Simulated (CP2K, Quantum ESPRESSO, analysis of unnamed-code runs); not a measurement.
## O_Si (site 2) in SiO2 (P3_121): how far do the levels depend on the basis and the functional? (CP2K)

We place the charge-transition levels of O_Si (site 2) in SiO2 (P3_121) with atom-centred orbitals, then repeat the energies at other levels of method to see what holds. Model: a cell of 72 host atoms with 1 Si taken out and 1 O put in.

Program: CP2K 2026.2. Level of theory: CP2K Gaussian and plane waves DFT, PBEsol, SR-DZVP basis, GTH potentials; charged supercells in a uniform background, point-charge correction with alignment at far sites; the defect is named by its starting site, which the atom put in leaves on relaxing, at some charges or all; energies and band edges count from a defect-free reference that was run again at each level. Results are calculated unless marked as measured.

### Step 1. The structure

The cell holds 72 atoms: 23 Si and 49 O. Its edges and angles: a = 9.830 Å, b = 8.513 Å, c = 10.863 Å, α = 90.0°, β = 90.0°, γ = 90.0°. It derives from SiO2 (space group P3_121). Nearest the centre at fractional (0.634, 0.271, 0.500): O55 at 0.00 Å, O54 at 1.63 Å, O63 at 1.63 Å, O67 at 1.63 Å, O43 at 1.64 Å, Si40 at 3.05 Å, Si59 at 3.05 Å, Si4 at 3.05 Å.

Known beforehand: the electronic dielectric constant, (2.46, 2.46, 2.49), and the static one, (4.57, 4.57, 4.79), from a response run on this crystal (DFPT, PBEsol, Quantum ESPRESSO) at that run's own cell.

The cell's shortest repeat is 8.5 Å.

The lattice is that of the generated start and is not relaxed at this level, so the cell is under some stress. The defect cells started from host positions that belonged to a slightly different cell and were relaxed from there (far atoms can keep part of that offset, which is not corrected); the defect-free reference was therefore run again, with its atoms relaxed in this cell from the symmetric sites after random displacements of about 0.02 Å, and all energies, band edges, site potentials and the largest displacements by state count from it. The distances above are those of the first positions.

### Step 2. Band edges

Levels are counted from the valence top, which comes from the defect-free supercell, zone centre alone; the energy of the host comes from the defect-free supercell at the defects' own k-points, so that the host's part of the sampling error cancels.

The reference run again (same program, basis, grids and k-point as the defect cells; input and log not shown here) gives a total energy of -23541.482 eV, 0.899 eV below the mismatched cell, a highest filled level at 1.476 eV and a lowest empty one at 8.099 eV on its own zero.

The gap at this level is 6.62 eV. The plane-wave run of the sampling test gives 5.89 eV with the same functional, on its own k-points and positions; whether basis, potentials, k-points or positions make the difference was not traced.

Test of the sampling: at the zone centre alone the host's energy lies under 1 meV an atom above its value on a dense mesh of the primitive cell, both taken in plane waves, close enough for the relaxations.

### Step 3. Relaxing each charge state

Each state starts from the atoms near the defect displaced at random, so that no symmetry of the ideal site is imposed. An odd electron count needs spin polarisation, and the total moment is held fixed to keep the state apart from its neighbours in spin. Charge −2 is shown in full.

defect.inp

```
&GLOBAL
  PROJECT defect
  RUN_TYPE GEO_OPT
  PRINT_LEVEL LOW
&END GLOBAL
&FORCE_EVAL
  METHOD QS
  &DFT
    BASIS_SET_FILE_NAME BASIS_MOLOPT
    POTENTIAL_FILE_NAME GTH_POTENTIALS
    CHARGE -2
    &MGRID
      CUTOFF 500
      REL_CUTOFF 45
      NGRIDS 5
    &END MGRID
    &QS
      METHOD GPW
      EPS_DEFAULT 1.0E-10
      EXTRAPOLATION USE_PREV_P
    &END QS
    &SCF
      SCF_GUESS ATOMIC
      EPS_SCF 1.0E-5
      MAX_SCF 150
      ADDED_MOS 16
      CHOLESKY OFF
      EPS_EIGVAL 1.0E-7
      &DIAGONALIZATION ON
        ALGORITHM STANDARD
      &END DIAGONALIZATION
      &MIXING ON
        METHOD BROYDEN_MIXING
        ALPHA 0.4
        BETA 1.5
        NBUFFER 8
      &END MIXING
      &SMEAR ON
        METHOD FERMI_DIRAC
        ELECTRONIC_TEMPERATURE [K] 116.045
      &END SMEAR
    &END SCF
    &XC
      &XC_FUNCTIONAL
        &GGA_X_PBE_SOL
        &END GGA_X_PBE_SOL
        &GGA_C_PBE_SOL
        &END GGA_C_PBE_SOL
      &END XC_FUNCTIONAL
    &END XC
    &PRINT
      &KPOINTS ON
      &END KPOINTS
      &MULLIKEN ON
        &EACH
          QS_SCF 0
          GEO_OPT 0
          CELL_OPT 0
          MD 0
        &END EACH
        ADD_LAST NUMERIC
      &END MULLIKEN
      &MO ON
        ENERGIES T
        OCCUPATION_NUMBERS T
        &EACH
          QS_SCF 0
          GEO_OPT 0
          CELL_OPT 0
          MD 0
        &END EACH
        ADD_LAST NUMERIC
      &END MO
      &E_DENSITY_CUBE ON
        STRIDE 2 2 2
        &EACH
          QS_SCF 0
          GEO_OPT 0
          CELL_OPT 0
          MD 0
        &END EACH
        ADD_LAST NUMERIC
      &END E_DENSITY_CUBE
      &V_HARTREE_CUBE ON
        STRIDE 2 2 2
        &EACH
          QS_SCF 0
          GEO_OPT 0
          CELL_OPT 0
          MD 0
        &END EACH
        ADD_LAST NUMERIC
      &END V_HARTREE_CUBE
    &END PRINT
  &END DFT
  &SUBSYS
    &CELL
      A 9.8299324000 0.0000000000 0.0000000000
      B 0.0000000000 8.5129712000 0.0000000000
      C 0.0000000000 0.0000000000 10.8626022000
      PERIODIC XYZ
    &END CELL
    &COORD
      Si  1.3490129861 2.3044293028 0.0259415667
      Si  3.7868249861 6.5286063028 0.0253115667
      Si  1.3455539861 6.2035273028 3.6282905667
      Si  3.8067985345 1.9689501880 3.5858533878
      Si  2.2813249861 0.0355733028 1.8295735667
      Si  4.7671259879 4.2340453048 1.8084317407
      O   0.3993802855 1.7934825486 4.2181025595
      O   2.8513039861 5.9707153028 4.2065345667
      O   0.8083639861 3.7261913028 0.6076215667
      O   3.2172789861 7.9431663028 0.6019725667
      O   1.3270969861 7.2944023028 2.4098355667
      O   3.8231059822 3.0933364523 2.4093468470
      O   1.3339099861 1.2324703028 1.2586085667
      O   3.7840059861 5.4582083028 1.2594855667
      O   0.8113239861 4.7775493028 3.0464335667
      O   3.1918307053 0.5925729450 3.0761132074
      O   0.4064669861 6.7440453028 4.8507695667
      O   2.8144429281 2.4939105888 4.8637357467
      Si  1.3404449861 2.3084653028 5.4260995667
      Si  3.7833909861 6.5326663028 5.4260065667
      Si  1.3466039861 6.2029633028 9.0273495667
      Si  3.7604706975 1.9630512501 8.9922036834
      Si  2.2786759861 0.0394003028 7.2301075667
      Si  4.7513004234 4.3009603280 7.2433091262
      O   0.4134089861 1.7515703028 9.6057455667
      O   2.8522539861 5.9703443028 9.6061505667
      O   0.7639229861 3.7213033028 5.9971525667
      O   3.2229951074 7.9583872563 6.0500022722
      O   1.3265539861 7.2964283028 7.8104935667
      O   3.7939938713 3.1125724704 7.8298391442
      O   1.3323029861 1.2386633028 6.6611735667
      O   3.7403471873 5.4568382039 6.6363338781
      O   0.8106929861 4.7769223028 8.4440255667
      O   3.2262829861 0.5610243028 8.4546955667
      O   0.4089659861 6.7421393028 10.2522595667
      O   2.8559949861 2.5248273028 10.2522685667
      Si  6.2319269861 2.3076803028 0.0270615667
      Si  8.6614439861 6.5145433028 0.0311445667
      Si  6.2256617065 6.1556330792 3.6233843916
      Si  8.6215697483 1.9821244292 3.6033979200
      Si  7.1647171904 0.0165722588 1.7835875116
      Si  9.6103179861 4.2498833028 1.8287575667
      O   5.3128537125 1.7747226989 4.1669126933
      O   7.7470229876 5.9289718071 4.2336591708
      O   5.6677089861 3.7226863028 0.6034845667
      O   8.1212119861 7.9401023028 0.6057045667
      O   6.2265129861 7.2930893028 2.4065445667
      O   8.6146527196 3.0625707836 2.4480724379
      O   6.2297354287 1.2566179705 1.2143782202
      O   8.6386859861 5.4249963028 1.2510465667
      O   5.7039663880 4.7456665930 3.0654105447
      O   8.1437809482 0.5766437192 3.0124571202
      O   5.3284696058 6.7688032824 4.8199349596
      O   7.7538757433 2.5398271549 4.8074650718
      O   6.2273950831 2.3484705082 5.3993338288
      Si  8.6584889861 6.5234203028 5.4293645667
      Si  6.2304659861 6.2020063028 9.0272355667
      Si  8.6156385986 1.9860439928 9.0306353785
      Si  7.2280340620 0.0266105783 7.2256732866
      Si  9.6053236833 4.2751171750 7.1850611182
      O   5.2697753639 1.7294604090 9.6414142900
      O   7.7368869861 5.9662833028 9.6020815667
      O   5.7137388707 3.7313152270 6.0209615246
      O   8.1448758747 7.9141293050 6.0313841366
      O   6.2540022648 7.3348174314 7.8094041938
      O   8.6127869683 3.0437777963 7.7809622367
      O   6.2098168988 1.2778024458 6.6491698129
      O   8.6709647800 5.4333769663 6.6974433025
      O   5.6976243445 4.8093350121 8.4874271725
      O   8.1092679557 0.5587661527 8.4068915876
      O   5.2984859861 6.7496083028 10.2543665667
      O   7.7412589861 2.5305013028 10.2569925667
    &END COORD
    &KIND Si
      BASIS_SET DZVP-MOLOPT-SR-GTH-q4
      POTENTIAL GTH-PBE-q4
    &END KIND
    &KIND O
      BASIS_SET DZVP-MOLOPT-SR-GTH-q6
      POTENTIAL GTH-PBE-q6
    &END KIND
    &PRINT
      &ATOMIC_COORDINATES ON
      &END ATOMIC_COORDINATES
      &CELL ON
      &END CELL
    &END PRINT
  &END SUBSYS
  &PRINT
    &FORCES ON
    &END FORCES
  &END PRINT
&END FORCE_EVAL
&MOTION
  &GEO_OPT
    OPTIMIZER BFGS
    MAX_ITER 80
    MAX_FORCE [eV*angstrom^-1] 0.04
    RMS_FORCE [eV*angstrom^-1] 0.04
    MAX_DR 5.0E-2
    RMS_DR 3.0E-2
  &END GEO_OPT
  &PRINT
    &TRAJECTORY ON
    &END TRAJECTORY
    &CELL ON
    &END CELL
    &FORCES ON
    &END FORCES
    &RESTART OFF
    &END RESTART
    &RESTART_HISTORY OFF
    &END RESTART_HISTORY
  &END PRINT
&END MOTION
```

Started as:

```
$ OMP_NUM_THREADS=1 cp2k.psmp -i defect.inp -o defect.out
```

Numbers of over 12 decimals in the logs are rounded to 6 here.

The log of the run:

```text
CP2K| version string:                                       CP2K version 2026.2
 CP2K| Input file name                                                defect.inp

[...]
GLOBAL| Basis set file name                                        BASIS_MOLOPT
 GLOBAL| Potential file name                                      GTH_POTENTIALS
[...]
GLOBAL| Project name                                                     defect
 GLOBAL| Run type                                                        GEO_OPT
[...]
GLOBAL| Total number of message passing processes                             1
 GLOBAL| Number of threads for this process                                    1
[...]
CELL| Volume [angstrom^3]:                                           909.003532
 CELL| Vector a [angstrom]:       9.830     0.000     0.000   |a| =     9.829932
 CELL| Vector b [angstrom]:       0.000     8.513     0.000   |b| =     8.512971
 CELL| Vector c [angstrom]:       0.000     0.000    10.863   |c| =    10.862602
 CELL| Angle (b,c), alpha [degree]:                                    90.000000
 CELL| Angle (a,c), beta  [degree]:                                    90.000000
 CELL| Angle (a,b), gamma [degree]:                                    90.000000
 CELL| Numerically orthorhombic:                                             YES
 CELL| Periodicity                                                           XYZ

[...]
TOTAL NUMBERS AND MAXIMUM NUMBERS

  Total number of            - Atomic kinds:                                   2
                             - Atoms:                                         72
                             - Shell sets:                                    72
                             - Shells:                                       360
                             - Primitive Cartesian functions:                337
                             - Cartesian basis functions:                   1008
                             - Spherical basis functions:                    936

  Maximum angular momentum of- Orbital basis functions:                        2
                             - Local part of the GTH pseudopotential:          2
                             - Non-local part of the GTH pseudopotential:      2

 MODULE QUICKSTEP: ATOMIC COORDINATES IN ANGSTROM

   Atom Kind Element         X             Y             Z       Z(eff)     Mass
[... as in the input ...]

 SCF PARAMETERS         Density guess:                                    ATOMIC
                        --------------------------------------------------------
                        max_scf:                                             150
                        max_scf_history:                                       0
                        max_diis:                                              4
                        --------------------------------------------------------
                        eps_scf:                                        1.00E-05
                        eps_scf_history:                                0.00E+00
                        eps_diis:                                       1.00E-01
                        eps_eigval:                                     1.00E-07
                        --------------------------------------------------------
                        level_shift [a.u.]:                             0.000000
                        added MOs                                        16    0
                        --------------------------------------------------------
                        Mixing method:                            BROYDEN_MIXING
                                                charge density mixing in g-space
                        --------------------------------------------------------
                        Smear method:                                FERMI_DIRAC
                        Electronic temperature [K]:                        116.0
                        Electronic temperature [a.u.]:                  3.67E-04
                        Accuracy threshold:                             1.00E-10
                        --------------------------------------------------------
                        No outer SCF

 BFGS| Use rational function optimization for step estimation:                NO
 BFGS| Use model Hessian for initial guess:                                  YES
 BFGS| Restart Hessian:                                                       NO
 BFGS| Trust radius:                                                       0.472

[...]
***                     STARTING GEOMETRY OPTIMIZATION                      ***
 ***                                   BFGS                                  ***
[...]
Extrapolation method: initial_guess

 Number of electrons:                                                        388
 Number of occupied orbitals:                                                194
 Number of molecular orbitals:                                               210

 Number of orbital functions:                                                936
 Number of independent orbital functions:                                    936

 SCF WAVEFUNCTION OPTIMIZATION

  Step     Update method    Convergence         Total energy    Change
[...]
OPT|
 OPT| RMS step size                                                 0.0029490590
 OPT| Convergence limit for RMS step size                           0.0300000000
 OPT| RMS step size is converged                                             YES
 OPT|
 OPT| Maximum gradient                                              0.0006727459
 OPT| Convergence limit for maximum gradient                        0.0007778762
 OPT| Maximum gradient is converged                                          YES
 OPT|
 OPT| RMS gradient                                                  0.0001412490
 OPT| Convergence limit for RMS gradient                            0.0007778762
 OPT| RMS gradient is converged                                              YES
 OPT| **************************************************************************

[...]
***                    GEOMETRY OPTIMIZATION COMPLETED                      ***
[...]
write_final_structure: Optimization converged, writing XYZ file gladly:
  defect-FINAL-1_32.xyz

 write_final_structure: Optimization converged, writing CIF file gladly:
  defect-FINAL-1_32.cif

 write_final_structure: Done!

                    Reevaluating energy at the minimum

 Extrapolation method: previous_p

 Number of electrons:                                                        388
 Number of occupied orbitals:                                                194
 Number of molecular orbitals:                                               210

 Number of orbital functions:                                                936
 Number of independent orbital functions:                                    936

 SCF WAVEFUNCTION OPTIMIZATION

  Step     Update method    Convergence         Total energy    Change
  ------------------------------------------------------------------------------
     1 Broy./Diag. 0.40E+00     0.00003883      -876.3439797762 -8.76E+02
     2 Broy./Diag. 0.40E+00     0.00003145      -876.3440154629 -3.57E-05
     3 Broy./Diag. 0.40E+00     0.00000374      -876.3439859121  2.96E-05

  *** SCF run converged in     3 steps ***

  Electronic density on regular grids:       -387.9999999982        0.0000000018
  Core density on regular grids:              385.9999999766       -0.0000000234
  Total charge density on r-space grids:       -2.0000000217
  Total charge density g-space grids:          -2.0000000217

  Overlap energy of the core charge distribution:               6.71006e-07
  Self energy of the core charge distribution:              -2270.717973
  Core Hamiltonian energy:                                    639.805650
  Hartree energy:                                             955.919136
  Exchange-correlation energy:                               -201.350800
  Electronic entropic energy:                                  -0.000000
  Fermi energy:                                                 0.185765

  Total energy:                                              -876.343986
  Total energy (extrapolated to T->0):                       -876.343986

 MO| EIGENVALUES AND OCCUPATION NUMBERS
 MO|
 MO|  Index      Eigenvalue [a.u.]        Eigenvalue [eV]             Occupation
 [... lower levels ...]
 MO|    185               0.045460               1.237037               2.000000
 MO|    186               0.051202               1.393285               2.000000
 MO|    187               0.057333               1.560113               2.000000
 MO|    188               0.078159               2.126815               2.000000
 MO|    189               0.079408               2.160809               2.000000
 MO|    190               0.091327               2.485129               2.000000
 MO|    191               0.106313               2.892928               2.000000
 MO|    192               0.116291               3.164431               2.000000
 MO|    193               0.130911               3.562274               2.000000
 MO|    194               0.140214               3.815427               2.000000
[...]
MO|    206               0.367416               9.997884               0.000000
 MO|    207               0.372974              10.149133               0.000000
 MO|    208               0.373611              10.166463               0.000000
 MO|    209               0.375251              10.211097               0.000000
 MO|    210               0.376961              10.257640               0.000000
 MO| Sum:                                                             388.000000
 MO| E(Fermi):            0.185765 a.u.          5.054934 eV
 MO| Band gap:            0.057268 a.u.          1.558354 eV

 The electron density is written in Cube    file format to the file:

 defect-ELECTRON_DENSITY-1_32.cube

 !-----------------------------------------------------------------------------!
                     Mulliken Population Analysis

 #  Atom  Element  Kind  Atomic population                           Net charge
       1     Si       1          3.159066                              0.840934
       2     Si       1          3.165454                              0.834546
       3     Si       1          3.156593                              0.843407
       4     Si       1          3.225196                              0.774804
       5     Si       1          3.160978                              0.839022
       6     Si       1          3.150690                              0.849310
       7     O        2          6.486230                             -0.486230
       8     O        2          6.443538                             -0.443538
       9     O        2          6.457312                             -0.457312
      10     O        2          6.450581                             -0.450581
[...]
68     O        2          6.444758                             -0.444758
      69     O        2          6.450578                             -0.450578
      70     O        2          6.462442                             -0.462442
      71     O        2          6.442238                             -0.442238
      72     O        2          6.457880                             -0.457880
 # Total charge                            388.000000                 -2.000000

 !-----------------------------------------------------------------------------!

 ENERGY| Total FORCE_EVAL ( QS ) energy [hartree]           -876.343986
```

It took 61 min on 1 thread of Arm Neoverse V1, shared host; peak memory 1.9 GiB.

The trajectory file begins after the first move, so step 0 below is not the start; the moves count from the displaced start. The last entry is the final structure solved once more.

(Continued in part 2 of 2.)

[Logs are printed without paths, hosts, clocks, repeated set-up lines and the standing remarks that a program may print on its own settings, such as how far it seeks lower states.]

[Hosts, paths, dates, database ids (printed as entryN), source tags and the programs' standing remarks are cut or masked in the printed files.]

[For some hosts the program warned that the k-mesh of the response run may be too coarse for force constants and the static dielectric constant; such warnings are not shown here.]

[Charge tables in the logs are Mulliken or Hirshfeld populations, whose sizes and signs can differ; where basis functions stand at a vacancy, SIESTA counts their charge against the missing atom's valence.]

[In relaxation paths of CP2K, step 0 can be the structure after the first move, since the trajectory file begins there, and the last row can be the final structure solved once more.]

[This study's Quantum ESPRESSO runs used version 7.5.]
